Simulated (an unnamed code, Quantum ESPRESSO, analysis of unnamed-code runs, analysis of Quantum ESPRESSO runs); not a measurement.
# Reproducing a measured local vibrational mode: N3VH centre in diamond (Quantum ESPRESSO), part 2 of 2

Aim: the local vibrational mode of the N3VH centre in diamond, to be set beside the measurement. Set-up: PBE, JTH 2.0 PBE, 32-site cell, PBE lattice, k: the single point 1/4 1/4 1/4, start relaxed with the unnamed code. The model is a cell of 32 host atoms with 1 site emptied, N put on another atom's site, N put on another atom's site, N put on another atom's site and H put in between. The frequencies come from force constants among the defect atom and its neighbours, with the masses of the isotopes named. Other potentials or another program check that the number doesn't hang on one set of files.

Quantum ESPRESSO 7.5; PBE, JTH 2.0 PBE, 32-site cell, PBE lattice, k: the single point 1/4 1/4 1/4, start relaxed with the unnamed code.

So far. Step 2 (Relaxation, charge 0): Neighbours of the added atoms: H32: C31 1.08, N22 1.96, N26 1.96 Å.

## Step 3: Atom N22 moved by 0.015 A along x

Force constants come from the forces after small displacements. One such run is shown.

This step: Quantum ESPRESSO plane-wave DFT, PBE, JTH 2.0 PBE potentials; single point of a defect supercell.

File pw.in:

```
&CONTROL
  calculation = 'scf'
  prefix = 'pwscf'
  outdir = './tmp'
  pseudo_dir = './pseudo'
  tprnfor = .true.
  disk_io = 'low'
/
&SYSTEM
  ibrav = 0
  nat = 32
  ntyp = 3
  ecutwfc = 40
  ecutrho = 240
  nbnd = 68
  occupations = 'smearing'
  smearing = 'fd'
  degauss = 0.00073499
  nosym = .true.
/
&ELECTRONS
  conv_thr = 1d-10
  electron_maxstep = 100
  mixing_beta = 0.5
/
ATOMIC_SPECIES
C     12.0110 C.GGA_PBE-JTH.UPF
N     14.0070 N.GGA_PBE-JTH.UPF
H      1.0080 H.GGA_PBE-JTH.UPF
CELL_PARAMETERS angstrom
  -3.5736125014    3.5736125014    3.5736125014
   3.5736125014   -3.5736125014    3.5736125014
   3.5736125014    3.5736125014   -3.5736125014
ATOMIC_POSITIONS crystal
C     -0.0002804203   -0.0014171952    0.4994639549
C      0.0006354038    0.2559215658    0.2567238647
[... 3 atom lines left out ...]
C      0.2570216283    0.2559125504    0.0003286579
C      0.2430888038    0.4976354291    0.7420835296
C      0.2431063003    0.7413214320    0.4984394881
[... 1 atom line left out ...]
C      0.4987509287    0.2420143976    0.7421126835
C      0.4987484080    0.7413294561    0.2428082498
[... 2 atom lines left out ...]
C      0.7423853713    0.4976357718    0.2427808180
[... 7 atom lines left out ...]
N      0.2262916252    0.5003216374    0.5011074062
[... 2 atom lines left out ...]
N      0.4993117980    0.2251978954    0.4990094118
N      0.4993106037    0.4982224720    0.2259864572
[... 4 atom lines left out ...]
C      0.7661841526    0.7650459183    0.7658672788
H      0.5924099582    0.5913299814    0.5921084454
K_POINTS crystal
1
0.25 0.25 0.25 1.0
```

Started as:

```console
OMP_NUM_THREADS=1 pw.x -in pw.in > pw.out
```

The program printed:

```text
[banner, memory and clock lines left out]
          URL

     file C.GGA_PBE-JTH.UPF: wavefunction(s)  0S 2P 0P renormalized
     file N.GGA_PBE-JTH.UPF: wavefunction(s)  0S 0P renormalized
     file H.GGA_PBE-JTH.UPF: wavefunction(s)  1S 0S 0P renormalized

     G-vector sticks info

     bravais-lattice index     =            0
     lattice parameter (alat)  =      11.6968  a.u.
     unit-cell volume          =    1231.9100 (a.u.)^3
     number of atoms/cell      =           32
     number of atomic types    =            3
     number of electrons       =       128.00
     number of Kohn-Sham states=           68
     kinetic-energy cutoff     =      40.0000  Ry
     charge density cutoff     =     240.0000  Ry
     scf convergence threshold =      1.0E-10
     mixing beta               =       0.5000
     number of iterations used =            8  plain     mixing
     Exchange-correlation= SLA PW PBX PBC
                           (   1   4   3   4   0   0   0)

     celldm(1)=  11.696797  celldm(2)=   0.000000  celldm(3)=   0.000000
     celldm(4)=   0.000000  celldm(5)=   0.000000  celldm(6)=   0.000000

     crystal axes: (cart. coord. in units of alat)
               a(1) = (  -0.577350   0.577350   0.577350 )
               a(2) = (   0.577350  -0.577350   0.577350 )
               a(3) = (   0.577350   0.577350  -0.577350 )

     reciprocal axes: (cart. coord. in units 2 pi/alat)
               b(1) = ( -0.000000  0.866025  0.866025 )
               b(2) = (  0.866025 -0.000000  0.866025 )
               b(3) = (  0.866025  0.866025  0.000000 )

     PseudoPot. # 1 for C  read from file:
     C.GGA_PBE-JTH.UPF
     Pseudo is Projector augmented-wave + core cor, Zval =  4.0
     Generated using ATOMPAW code
     Shape of augmentation charge: SINC**2
     Using radial grid of  920 points,  4 beta functions with:
                l(1) =   0
                l(2) =   0
                l(3) =   1
                l(4) =   1
     Q(r) pseudized with 0 coefficients

     PseudoPot. # 2 for N  read from file:
     N.GGA_PBE-JTH.UPF
     Pseudo is Projector augmented-wave + core cor, Zval =  5.0
     Generated using ATOMPAW code
     Shape of augmentation charge: SINC**2
     Using radial grid of  933 points,  4 beta functions with:
                l(1) =   0
                l(2) =   0
                l(3) =   1
                l(4) =   1
     Q(r) pseudized with 0 coefficients

     PseudoPot. # 3 for H  read from file:
     H.GGA_PBE-JTH.UPF
     Pseudo is Projector augmented-wave + core cor, Zval =  1.0
     Generated using ATOMPAW code
     Shape of augmentation charge: SINC**2
     Using radial grid of  777 points,  3 beta functions with:
                l(1) =   0
                l(2) =   0
                l(3) =   1
     Q(r) pseudized with 0 coefficients

     atomic species   valence    mass     pseudopotential
     C                 4.00    12.01100     C ( 1.00)
     N                 5.00    14.00700     N ( 1.00)
     H                 1.00     1.00800     H ( 1.00)

     No symmetry found

   Cartesian axes

     site n.     atom                  positions (alat units)
         1        C      tau(   1) = (   0.2877093   0.2890220  -0.2893458  )
         2        C      tau(   2) = (   0.2956091   0.0008301  -0.0000964  )
         3        C      tau(   3) = (   0.2877102  -0.2883941   0.2880750  )
         4        C      tau(   4) = (   0.8691102   0.0021053   0.0011562  )
         5        C      tau(   5) = (  -0.0004431   0.2968453  -0.0000881  )
         6        C      tau(   6) = (  -0.0004506   0.0008301   0.2959529  )
         7        C      tau(   7) = (   0.5754047   0.2814796  -0.0007848  )
         8        C      tau(   8) = (   0.5754188   0.0001295   0.2805854  )
         9        C      tau(   9) = (  -0.2897115   0.2890219   0.2880739  )
        10        C      tau(  10) = (   0.2802321   0.5766859  -0.0007779  )
[...]
22        N      tau(  22) = (   0.4475258   0.1311032   0.1301959  )
[...]
25        N      tau(  25) = (   0.1298435   0.4463630   0.1301926  )
        26        N      tau(  26) = (   0.1298451   0.1311016   0.4454526  )
        27        C      tau(  27) = (   0.1417822  -0.1471741   0.7236553  )
        28        C      tau(  28) = (  -0.1484543   0.7245807   0.1421655  )
        29        C      tau(  29) = (  -0.1426685   0.4292075   0.4282757  )
        30        C      tau(  30) = (  -0.1484727   0.1430897   0.7236538  )
        31        C      tau(  31) = (   0.4415165   0.4428308   0.4418824  )
        32        H      tau(  32) = (   0.3412304   0.3424775   0.3415786  )

     number of k points=     1  Fermi-Dirac smearing, width (Ry)=  0.0007
                       cart. coord. in units 2pi/alat
        k(    1) = (   0.4330127   0.4330127   0.4330127), wk =   2.0000000

     Dense  grid:    77413 G-vectors     FFT dimensions: (  60,  60,  60)

     Smooth grid:    42147 G-vectors     FFT dimensions: (  48,  48,  48)

     Check: negative core charge=   -0.000055

     Initial potential from superposition of free atoms

     starting charge     127.9988, renormalised to     128.0000
     Starting wfcs are  253 randomized atomic wfcs
     Checking if some PAW data can be deallocated...

     Self-consistent Calculation

     iteration #  1     ecut=    40.00 Ry     beta= 0.50
     Davidson diagonalization with overlap
     ethr =  1.00E-02,  avg # of iterations =  2.0

     total energy              =    -601.50356435 Ry
     estimated scf accuracy    <       1.98471891 Ry

     iteration #  2     ecut=    40.00 Ry     beta= 0.50
     Davidson diagonalization with overlap
     ethr =  1.55E-03,  avg # of iterations =  2.0

     total energy              =    -601.61930368 Ry
     estimated scf accuracy    <       0.26099953 Ry

     iteration #  3     ecut=    40.00 Ry     beta= 0.50
     Davidson diagonalization with overlap
     ethr =  2.04E-04,  avg # of iterations =  4.0

     total energy              =    -601.64537704 Ry
     estimated scf accuracy    <       0.01699703 Ry

     iteration #  4     ecut=    40.00 Ry     beta= 0.50
     Davidson diagonalization with overlap
     ethr =  1.33E-05,  avg # of iterations =  8.0

     total energy              =    -601.64884625 Ry
     estimated scf accuracy    <       0.00156778 Ry

     iteration #  5     ecut=    40.00 Ry     beta= 0.50
     Davidson diagonalization with overlap
     ethr =  1.22E-06,  avg # of iterations = 15.0

     total energy              =    -601.64914291 Ry
     estimated scf accuracy    <       0.00025224 Ry

     iteration #  6     ecut=    40.00 Ry     beta= 0.50
     Davidson diagonalization with overlap
     ethr =  1.97E-07,  avg # of iterations =  2.0

     total energy              =    -601.64919821 Ry
     estimated scf accuracy    <       0.00003266 Ry

     iteration #  7     ecut=    40.00 Ry     beta= 0.50
     Davidson diagonalization with overlap
     ethr =  2.55E-08,  avg # of iterations =  2.0

     total energy              =    -601.64920135 Ry
     estimated scf accuracy    <       0.00000259 Ry

     iteration #  8     ecut=    40.00 Ry     beta= 0.50
     Davidson diagonalization with overlap
     ethr =  2.02E-09,  avg # of iterations =  3.0

     total energy              =    -601.64920241 Ry
     estimated scf accuracy    <       0.00000113 Ry

     iteration #  9     ecut=    40.00 Ry     beta= 0.50
     Davidson diagonalization with overlap
     ethr =  8.86E-10,  avg # of iterations =  2.0

     total energy              =    -601.64920255 Ry
     estimated scf accuracy    <       0.00000005 Ry

     iteration # 10     ecut=    40.00 Ry     beta= 0.50
     Davidson diagonalization with overlap
     ethr =  4.22E-11,  avg # of iterations =  4.0

     total energy              =    -601.64920258 Ry
     estimated scf accuracy    <       0.00000006 Ry

     iteration # 11     ecut=    40.00 Ry     beta= 0.50
     Davidson diagonalization with overlap
     ethr =  4.22E-11,  avg # of iterations =  2.0

     total energy              =    -601.64920259 Ry
     estimated scf accuracy    <          4.9E-09 Ry

     iteration # 12     ecut=    40.00 Ry     beta= 0.50
     Davidson diagonalization with overlap
     ethr =  3.84E-12,  avg # of iterations =  3.0

     total energy              =    -601.64920259 Ry
     estimated scf accuracy    <          1.3E-09 Ry

     iteration # 13     ecut=    40.00 Ry     beta= 0.50
     Davidson diagonalization with overlap
     ethr =  9.82E-13,  avg # of iterations =  2.0

     total energy              =    -601.64920259 Ry
     estimated scf accuracy    <          1.1E-10 Ry

     iteration # 14     ecut=    40.00 Ry     beta= 0.50
     Davidson diagonalization with overlap
     ethr =  1.00E-13,  avg # of iterations =  3.0

     End of self-consistent calculation

          k = 0.4330 0.4330 0.4330 (  5276 PWs)   bands (ev):

    -7.8806  -7.8044  -7.7926  -6.8545  -4.8546  -4.8528  -3.3707  -2.9240
    -2.9199  -2.8719  -2.7761  -2.7713  -2.6748  -2.5990  -2.5984  -1.4143
     1.3698   1.3757   1.5187   1.6055   1.6078   1.7558   1.7579   1.7666
     1.9414   2.1099   2.1143   3.4713   5.2131   5.2350   5.3782   5.3917
     5.3954   5.4400   5.7898   5.8001   5.8019   6.0062   6.0091   6.1208
     6.5150   6.5990   6.6001   7.0524   7.2800   7.2808   7.5709   7.5793
     7.8181   7.8800   7.9050   7.9091   7.9384   8.8955   8.9053   8.9808
    10.6479  10.6542  10.6568  10.8611  10.8630  12.0788  12.6085  12.6191
    18.0245  18.0271  18.3246  18.4427

     the Fermi energy is    15.2273 ev

!    total energy              =    -601.64920259 Ry
     total all-electron energy =      -601.649203 Ry
     estimated scf accuracy    <          2.5E-11 Ry
     smearing contrib. (-TS)   =       0.00000000 Ry
     internal energy E=F+TS    =    -601.64920259 Ry

     The total energy is F=E-TS. E is the sum of the following terms:
     one-electron contribution =     112.64449314 Ry
     hartree contribution      =      40.41929759 Ry
     xc contribution           =    -145.02701148 Ry
     ewald contribution        =    -409.03954431 Ry
     one-center paw contrib.   =    -200.64643753 Ry

     convergence has been achieved in  14 iterations

     Forces acting on atoms (cartesian axes, Ry/au):

     atom    1 type  1   force =     0.00012032   -0.00011084   -0.00049542
     atom    2 type  1   force =     0.00487128    0.00222623    0.00222106
     atom    3 type  1   force =     0.00010784   -0.00046602   -0.00011064
     atom    4 type  1   force =    -0.00024411    0.00012913    0.00009908
     atom    5 type  1   force =    -0.00009271    0.00031176   -0.00032937
     atom    6 type  1   force =    -0.00011313   -0.00034313    0.00032490
     atom    7 type  1   force =     0.00613865    0.00114985   -0.00064544
     atom    8 type  1   force =     0.00617260   -0.00066970    0.00114481
     atom    9 type  1   force =    -0.00027103   -0.00014473   -0.00012981
     atom   10 type  1   force =     0.00010080    0.00055123   -0.00017045
[...]
atom   28 type  1   force =     0.00013555    0.00000895    0.00011987
     atom   29 type  1   force =    -0.00053291    0.00025367    0.00025357
     atom   30 type  1   force =     0.00011453    0.00014073   -0.00000221
     atom   31 type  1   force =     0.00011291    0.00022186    0.00020730
     atom   32 type  3   force =     0.00009557    0.00013752    0.00013263

     Total force =     0.025164     Total SCF correction =     0.000005
```

At this level the gap is 5.41 eV on the k-mesh of the self-consistent run, which can miss the band edges.

## Step 4: Local vibrational modes

Analysis of the runs above: force constants by central differences of Quantum ESPRESSO plane-wave DFT, PBE, JTH 2.0 PBE potentials forces among the atoms nearest to a defect, the others at rest.

The modes with the largest weight on the probed atoms (the light atom of a pair), for the masses of each isotope. Modes of the displaced atoms (local only where they lie over the host's phonons):

| isotopes | mode (cm⁻¹) | share of the defect atoms |
| --- | --- | --- |
| H | 3173 | 0.927 |
| H | 1331 | 0.839 |
| H | 1331 | 0.839 |

## Step 5: Results

* distance from the defect atom to its nearest neighbour: 1.075 Å
* C-H stretch, 1H: 3173 cm⁻¹
* C-H bend, 1H: 1331 cm⁻¹

In words: C-H stretch, 1H: computed 3173 cm⁻¹, measured 3107 cm⁻¹; 66 cm⁻¹ (2 %) above the measurement. C-H bend, 1H: computed 1331 cm⁻¹, measured 1405 cm⁻¹; 74 cm⁻¹ (5 %) below the measurement. The computed value is harmonic, while the measured line is the anharmonic fundamental, which for X–H stretches usually lies a few per cent lower. Only the named neighbours move, so modes near the host's band are approximate. Limits: the periodic copies of the defect are only 6.2 Å apart.

[Logs are printed without paths, hosts, clocks, repeated set-up lines and the standing remarks that a program may print on its own settings, such as how far it seeks lower states.]

[Hosts, paths, dates, database ids (printed as entryN), source tags and the programs' standing remarks are cut or masked in the printed files.]

[For some hosts the program warned that the k-mesh of the response run may be too coarse for force constants and the static dielectric constant; such warnings are not shown here.]
